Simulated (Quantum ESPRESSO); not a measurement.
# The (100) face of wurtzite AlN (24-atom slab): surface electronic structure, part 4 of 5

Wanted: the bands by layer, the work function or ionisation potential, and valence spectra of the (100) face of wurtzite AlN (24-atom slab).

Quantum ESPRESSO 7.5; DFT, PBEsol, plane waves, ultrasoft GBRV pseudopotentials, scalar-relativistic.

So far, gap on the k-mesh (eV): step 2 (relaxing the atoms) 2.79.

### 5. Projected DOS and spectra (continued)

Shapes are the site's partial DOS without matrix elements, which overweights lines from ligand s bands. Emission peaks, by row:

```tsv
line	energy (eV)	height (%)
Al K-beta	-13.28	98.84
Al K-beta	-5.176	86.05
Al K-beta	-1.976	100
Al K-beta, E along x	-13.23	104.9
Al K-beta, E along x	-5.226	82.28
Al K-beta, E along x	-2.276	110.5
Al K-beta, E along y	-13.18	105.4
Al K-beta, E along y	-5.026	90.24
Al K-beta, E along y	-3.626	76.55
Al K-beta, E along y	-1.476	97.46
Al K-beta, E along z	-13.38	87.22
Al K-beta, E along z	-5.226	86.9
Al K-beta, E along z	-2.426	108.5
Al K-beta, E along z	-0.1756	51.7
Al L2,3	-13.88	39.7
Al L2,3	-5.176	100
N K	-5.076	42.64
N K	-1.276	100
N K	-0.1756	38.98
N K, E along x	-5.226	42.28
N K, E along x	-1.376	94.76
N K, E along y	-4.976	48.93
N K, E along y	-3.526	38.85
N K, E along y	-1.226	125
N K, E along z	-5.126	37.77
N K, E along z	-1.376	82.26
N K, E along z	-0.07563	77.81
```

Recipe: projected DOS times atomic cross section and asymmetry factor (unpolarised light, 54.7° from the beam), occupied states only, a Lorentzian width of 0.1 eV growing by 0.05 eV per eV of binding energy, and a resolution of 0.35 eV. Each atom is damped by exp[−depth/(λ cos θ)], θ = 30° from the normal, λ from the universal curve. Curves are cut 10 eV under the photon energy, above any shell that the free atom's threshold puts out of reach, or at the lower edge of the window: 11.2 eV at 21.2 eV, 15.8 eV at 40.8 eV, 15.8 eV at 1486.7 eV, 15.8 eV at 5414.7 eV and 15.8 eV at 9251.7 eV. Matrix elements of the solid and inelastic losses aren't modelled, nor non-dipole terms, which matter above 3 keV.

Share of each shell in the spectrum's area (%), by photon energy:

```tsv
shell	21.2 eV	40.8 eV	1486.7 eV	5414.7 eV	9251.7 eV
Al 3s	0.4	1.2	16.6	26.3	29.8
Al 3p	0.4	1.9	4.6	2.2	1.5
N 2s	0.0	10.0	67.7	68.4	66.9
N 2p	99.2	86.9	11.1	3.1	1.8
```

Cross sections used, in Mb an electron:

```tsv
shell	21.2 eV	40.8 eV	1486.7 eV	5414.7 eV	9251.7 eV
Al 3s	0.15	0.15	3.5e-4	1.3e-5	2.9e-6
Al 3p	0.070	0.10	4.0e-5	4.4e-7	5.9e-8
N 2s	-	0.52	5.8e-4	1.4e-5	2.6e-6
N 2p	3.1	1.3	2.8e-5	1.8e-7	2.1e-8
```

### 6. Bands by layer

The bands are solved at chosen points on the fixed potential, and their plane-wave coefficients give each state's share by layer.

The input, bands.in:

```
&control
  calculation = 'bands'
  prefix = 'pes'
  outdir = './tmp'
  pseudo_dir = './pp'
  verbosity = 'high'
/
&system
  ibrav = 0
  nat = 24
  ntyp = 2
  ecutwfc = 40.0
  ecutrho = 200.0
  occupations = 'smearing'
  nbnd = 66
  smearing = 'fd'
  degauss = 0.00147
/
&electrons
  conv_thr = 1.4e-07
  mixing_beta = 0.3
  electron_maxstep = 120
  mixing_mode = 'local-TF'
  diago_full_acc = .true.
/
ATOMIC_SPECIES
Al 26.9815 al_pbesol_v1.uspp.F.UPF
N 14.0070 n_pbesol_v1.2.uspp.F.UPF
CELL_PARAMETERS angstrom
 3.112999760 0.000000000 0.000000000
 0.000000000 4.980998850 0.000000000
 0.000000000 0.000000000 27.378328580
ATOMIC_POSITIONS crystal
Al 1.000000000 0.476490520 0.753561430
N 1.000000000 0.124022840 0.761555230
Al 0.500000000 0.008740180 0.732926020
N 0.500000000 0.626688290 0.730220760
Al 0.500000000 0.500298470 0.663031910
N 0.500000000 0.120415330 0.664260150
Al 1.000000000 0.004568750 0.631865800
N 1.000000000 0.621156490 0.631430710
Al 1.000000000 0.500000000 0.565646490
N 1.000000000 0.120000000 0.565646490
Al 0.500000000 0.000000000 0.532823250
N 0.500000000 0.620000000 0.532823250
N 0.500000000 0.120000000 0.467176750
Al 0.500000000 0.500000000 0.467176750
Al 1.000000000 0.000000000 0.434353510
N 1.000000000 0.620000000 0.434353510
Al 1.000000000 0.504568750 0.368134200
N 1.000000000 0.121156490 0.368569290
N 0.500000000 0.620415330 0.335739850
Al 0.500000000 0.000298470 0.336968090
Al 0.500000000 0.508740180 0.267073980
N 0.500000000 0.126688290 0.269779240
Al 1.000000000 -0.023509480 0.246438570
N 1.000000000 0.624022840 0.238444770
K_POINTS crystal
36
 0.50000000 0.00000000 0.00000000 1
 0.45833333 0.00000000 0.00000000 1
 0.41666667 0.00000000 0.00000000 1
 0.37500000 0.00000000 0.00000000 1
 0.33333333 0.00000000 0.00000000 1
 0.29166667 0.00000000 0.00000000 1
 ! [... 28 more points ...]
 0.50000000 0.16666667 0.00000000 1
 0.50000000 0.08333333 0.00000000 1
```

Run with:

```
OMP_NUM_THREADS=1 mpirun -n 4 pw.x -nk 4 -in bands.in > bands.out
```

Output:

```text
[banner, memory and clock lines left out]
Program PWSCF v.7.5 starts

          URL

     Atomic positions and unit cell read from directory:
     ./tmp/pes.save/

     Message from routine setup:
     using ibrav=0 with symmetry is DISCOURAGED, use correct ibrav instead

     G-vector sticks info

     bravais-lattice index     =            0
     lattice parameter (alat)  =       5.8827  a.u.
     unit-cell volume          =    2864.8314 (a.u.)^3
     number of atoms/cell      =           24
     number of atomic types    =            2
     number of electrons       =        96.00
     number of Kohn-Sham states=           66
     kinetic-energy cutoff     =      40.0000  Ry
     charge density cutoff     =     200.0000  Ry
     Exchange-correlation= SLA  PW   PSX  PSC
                           (   1   4  10   8   0   0   0)

     celldm(1)=   5.882717  celldm(2)=   0.000000  celldm(3)=   0.000000
     celldm(4)=   0.000000  celldm(5)=   0.000000  celldm(6)=   0.000000

     crystal axes: (cart. coord. in units of alat)
               a(1) = (   1.000000   0.000000   0.000000 )
               a(2) = (   0.000000   1.600064   0.000000 )
               a(3) = (   0.000000   0.000000   8.794838 )

     reciprocal axes: (cart. coord. in units 2 pi/alat)
               b(1) = (  1.000000  0.000000  0.000000 )
               b(2) = (  0.000000  0.624975  0.000000 )
               b(3) = (  0.000000  0.000000  0.113703 )

     PseudoPot. # 1 for Al read from file:
     ./pp/al_pbesol_v1.uspp.F.UPF
     Pseudo is Ultrasoft + core correction, Zval =  3.0
     Generated by new atomic code, or converted to UPF format
     Using radial grid of  893 points,  3 beta functions with:
                l(1) =   0
                l(2) =   1
                l(3) =   2
     Q(r) pseudized with  8 coefficients,  rinner =    0.900   0.900   0.900
                                                       0.900   0.900

     PseudoPot. # 2 for N  read from file:
     ./pp/n_pbesol_v1.2.uspp.F.UPF
     Pseudo is Ultrasoft + core correction, Zval =  5.0
     Generated by new atomic code, or converted to UPF format
     Using radial grid of  729 points,  4 beta functions with:
                l(1) =   0
                l(2) =   0
                l(3) =   1
                l(4) =   1
     Q(r) pseudized with  8 coefficients,  rinner =    0.900   0.900   0.900

     atomic species   valence    mass     pseudopotential
     Al                3.00    26.98150     Al( 1.00)
     N                 5.00    14.00700     N ( 1.00)

      4 Sym. Ops. (no inversion) found ( 2 have fractional translation)

                                    s                        frac. trans.

      isym =  1     identity

 cryst.   s( 1) = (     1          0          0      )
                  (     0          1          0      )
                  (     0          0          1      )

 cart.    s( 1) = (  1.0000000  0.0000000  0.0000000 )
                  (  0.0000000  1.0000000  0.0000000 )
                  (  0.0000000  0.0000000  1.0000000 )

      isym =  2     180 deg rotation - cart. axis [0,1,0]

 cryst.   s( 2) = (    -1          0          0      )    f =(  0.0000000 )
                  (     0          1          0      )       (  0.5000000 )
                  (     0          0         -1      )       (  0.0000000 )

 cart.    s( 2) = ( -1.0000000  0.0000000  0.0000000 )    f =(  0.0000000 )
                  (  0.0000000  1.0000000  0.0000000 )       (  0.8000320 )
                  (  0.0000000  0.0000000 -1.0000000 )       (  0.0000000 )

      isym =  3     inv. 180 deg rotation - cart. axis [0,0,1]

 cryst.   s( 3) = (     1          0          0      )    f =(  0.0000000 )
                  (     0          1          0      )       (  0.5000000 )
                  (     0          0         -1      )       (  0.0000000 )

 cart.    s( 3) = (  1.0000000  0.0000000  0.0000000 )    f =(  0.0000000 )
                  (  0.0000000  1.0000000  0.0000000 )       (  0.8000320 )
                  (  0.0000000  0.0000000 -1.0000000 )       (  0.0000000 )

      isym =  4     inv. 180 deg rotation - cart. axis [1,0,0]

 cryst.   s( 4) = (    -1          0          0      )
                  (     0          1          0      )
                  (     0          0          1      )

 cart.    s( 4) = ( -1.0000000  0.0000000  0.0000000 )
                  (  0.0000000  1.0000000  0.0000000 )
                  (  0.0000000  0.0000000  1.0000000 )

   Cartesian axes

     site n.     atom                  positions (alat units)
         1        Al     tau(   1) = (   1.0000000   0.7624153   6.6274507  )
         2        N      tau(   2) = (   1.0000000   0.1984445   6.6977549  )
         3        Al     tau(   3) = (   0.5000000   0.0139848   6.4459656  )
         4        N      tau(   4) = (   0.5000000   1.0027414   6.4221733  )
         5        Al     tau(   5) = (   0.5000000   0.8005096   5.8312582  )
         6        N      tau(   6) = (   0.5000000   0.1926722   5.8420604  )
         7        Al     tau(   7) = (   1.0000000   0.0073103   5.5571573  )
         8        N      tau(   8) = (   1.0000000   0.9938901   5.5533308  )
         9        Al     tau(   9) = (   1.0000000   0.8000320   4.9747692  )
        10        N      tau(  10) = (   1.0000000   0.1920077   4.9747692  )
[...]
20        Al     tau(  20) = (  0.5000000  0.0002985  0.3369681  )
        21        Al     tau(  21) = (  0.5000000  0.5087402  0.2670740  )
        22        N      tau(  22) = (  0.5000000  0.1266883  0.2697792  )
        23        Al     tau(  23) = (  1.0000000 -0.0235095  0.2464386  )
        24        N      tau(  24) = (  1.0000000  0.6240228  0.2384448  )

     number of k points=    36  Fermi-Dirac smearing, width (Ry)=  0.0015
                       cart. coord. in units 2pi/alat
        k(    1) = (   0.5000000   0.0000000   0.0000000), wk =   0.0555556
        k(    2) = (   0.4583333   0.0000000   0.0000000), wk =   0.0555556
        k(    3) = (   0.4166667   0.0000000   0.0000000), wk =   0.0555556
        k(    4) = (   0.3750000   0.0000000   0.0000000), wk =   0.0555556
        k(    5) = (   0.3333333   0.0000000   0.0000000), wk =   0.0555556
        k(    6) = (   0.2916667   0.0000000   0.0000000), wk =   0.0555556
        k(    7) = (   0.2500000   0.0000000   0.0000000), wk =   0.0555556
        k(    8) = (   0.2083333   0.0000000   0.0000000), wk =   0.0555556
        k(    9) = (   0.1666667   0.0000000   0.0000000), wk =   0.0555556
        k(   10) = (   0.1250000   0.0000000   0.0000000), wk =   0.0555556
[...]
cryst. coord.
[...]
k(   32) = (   0.5000000   0.4166667   0.0000000), wk =   0.0555556
        k(   33) = (   0.5000000   0.3333333   0.0000000), wk =   0.0555556
        k(   34) = (   0.5000000   0.2500000   0.0000000), wk =   0.0555556
        k(   35) = (   0.5000000   0.1666667   0.0000000), wk =   0.0555556
        k(   36) = (   0.5000000   0.0833333   0.0000000), wk =   0.0555556

     Dense  grid:   136669 G-vectors     FFT dimensions: (  27,  48, 240)

     Smooth grid:    97919 G-vectors     FFT dimensions: (  24,  40, 216)

     Dynamical RAM for                 wfc:      12.33 MB

     Dynamical RAM for     wfc (w. buffer):      12.33 MB

     Dynamical RAM for           str. fact:       4.17 MB

     Dynamical RAM for           local pot:       0.00 MB

     Dynamical RAM for          nlocal pot:      38.10 MB

     Dynamical RAM for                qrad:       1.08 MB

     Dynamical RAM for          rho,v,vnew:      13.38 MB

     Dynamical RAM for           G-vectors:       8.57 MB

     Dynamical RAM for          h,s,v(r/c):       0.80 MB

     Dynamical RAM for          <psi|beta>:       0.21 MB

     Dynamical RAM for                 psi:      24.65 MB

     Dynamical RAM for                hpsi:      24.65 MB

     Dynamical RAM for                spsi:      24.65 MB

     Dynamical RAM for      wfcinit/wfcrot:      24.75 MB

     Dynamical RAM for           addusdens:      39.10 MB

     The potential is recalculated from file :
     ./tmp/pes.save/charge-density

     negative rho (up, down):  4.882E-04 0.000E+00
     Starting wfcs are   96 randomized atomic wfcs

     Band Structure Calculation
     Davidson diagonalization with overlap

     Computing kpt #:     1  of     9 on this pool

     Computing kpt #:     2  of     9 on this pool

     Computing kpt #:     3  of     9 on this pool

     Computing kpt #:     4  of     9 on this pool

     Computing kpt #:     5  of     9 on this pool

     Computing kpt #:     6  of     9 on this pool

     Computing kpt #:     7  of     9 on this pool

     Computing kpt #:     8  of     9 on this pool

     Computing kpt #:     9  of     9 on this pool
     c_bands:  1 eigenvalues not converged

     ethr =  1.46E-10,  avg # of iterations = 55.8

     End of band structure calculation

          k = 0.5000 0.0000 0.0000 ( 12340 PWs)   bands (ev):

   -11.8382 -11.8367 -11.6487 -11.6069 -11.5930 -10.8386 -10.8188 -10.7823
   -10.7583 -10.7265 -10.1394 -10.1394  -3.8017  -3.7475  -3.6599  -3.4333
    -3.3816  -2.6340  -2.5704  -2.4963  -2.4306  -2.3483  -2.1344  -2.1183
    -1.9284  -1.8973  -1.8925  -1.8437  -1.8406  -1.3536  -1.2097  -1.0989
    -0.7800  -0.6602  -0.2601  -0.1981  -0.1926  -0.0973  -0.0500   0.1047
     0.1220   0.1610   0.1623   0.6704   0.6790   0.9394   1.7951   1.7952
     6.0727   6.0815   7.2382   7.2817   7.3102   7.5060   7.5243   7.5689
     7.7882   8.1927   8.6400   8.7657   9.0508   9.2254   9.7039   9.7245
     9.9110  10.0630

          k = 0.4583 0.0000 0.0000 ( 12344 PWs)   bands (ev):

   -11.9160 -11.8962 -11.7507 -11.6105 -11.4880 -10.8430 -10.8174 -10.7968
   -10.7505 -10.7269 -10.1398 -10.1398  -3.7669  -3.7254  -3.6121  -3.4643
[...]
9.9372  10.0001

          k = 0.4167 0.0000 0.0000 ( 12302 PWs)   bands (ev):

[...]
9.8253  10.0076

          k = 0.3750 0.0000 0.0000 ( 12252 PWs)   bands (ev):

[...]
9.7682  10.0896

          k = 0.3333 0.0000 0.0000 ( 12292 PWs)   bands (ev):

[...]
9.9350  10.0597

          k = 0.2917 0.0000 0.0000 ( 12288 PWs)   bands (ev):

[...]
9.9157  10.1240

          k = 0.2500 0.0000 0.0000 ( 12274 PWs)   bands (ev):

[...]
9.7655  10.1196

          k = 0.2083 0.0000 0.0000 ( 12252 PWs)   bands (ev):

[...]
9.9343  10.0156

          k = 0.1667 0.0000 0.0000 ( 12244 PWs)   bands (ev):

[...]
9.8230  10.1637

          k = 0.1250 0.0000 0.0000 ( 12218 PWs)   bands (ev):

[...]
k = 0.5000 0.2604 0.0000 ( 12256 PWs)   bands (ev):

[...]
10.5717  10.5718

          k = 0.5000 0.2083 0.0000 ( 12252 PWs)   bands (ev):

[...]
10.4588  10.4903

          k = 0.5000 0.1562 0.0000 ( 12272 PWs)   bands (ev):

[...]
10.4455  10.4468

          k = 0.5000 0.1042 0.0000 ( 12264 PWs)   bands (ev):

[...]
10.3377  10.3459

          k = 0.5000 0.0521 0.0000 ( 12336 PWs)   bands (ev):

[...]
-1.7302  -1.7155  -1.6974  -1.6686  -1.6655  -1.4130  -1.2463  -1.0769
    -0.7741  -0.6403  -0.1639  -0.1212  -0.0836  -0.0328  -0.0193   0.1618
     0.1703   0.2049   0.2113   0.6408   0.6488   0.9075   1.8099   1.8101
     6.0173   6.0200   7.2061   7.2445   7.2555   7.5171   7.5555   7.5883
     7.8426   8.2106   8.6326   8.7354   8.9731   9.1773   9.6179   9.7163
    10.0688  10.1378

     XML data file, pseudopotentials, collected wavefunctions

                                        0.00s GPU  (     579 calls)
```

Wall time 4.4 min (4 MPI ranks of Arm Neoverse N1, shared host); 18 min of CPU time.

(Continued in part 5 of 5.)

[Logs are printed without paths, hosts, clocks, repeated set-up lines and the standing remarks that a program may print on its own settings, such as how far it seeks lower states.]

[Hosts, paths, dates, database ids (printed as entryN), source tags and the programs' standing remarks are cut or masked in the printed files.]

[Maps of the electrostatic potential energy from the unnamed code leave out the sawtooth potential of an applied field or a dipole correction, so their vacuum need not be flat; work functions include it.]
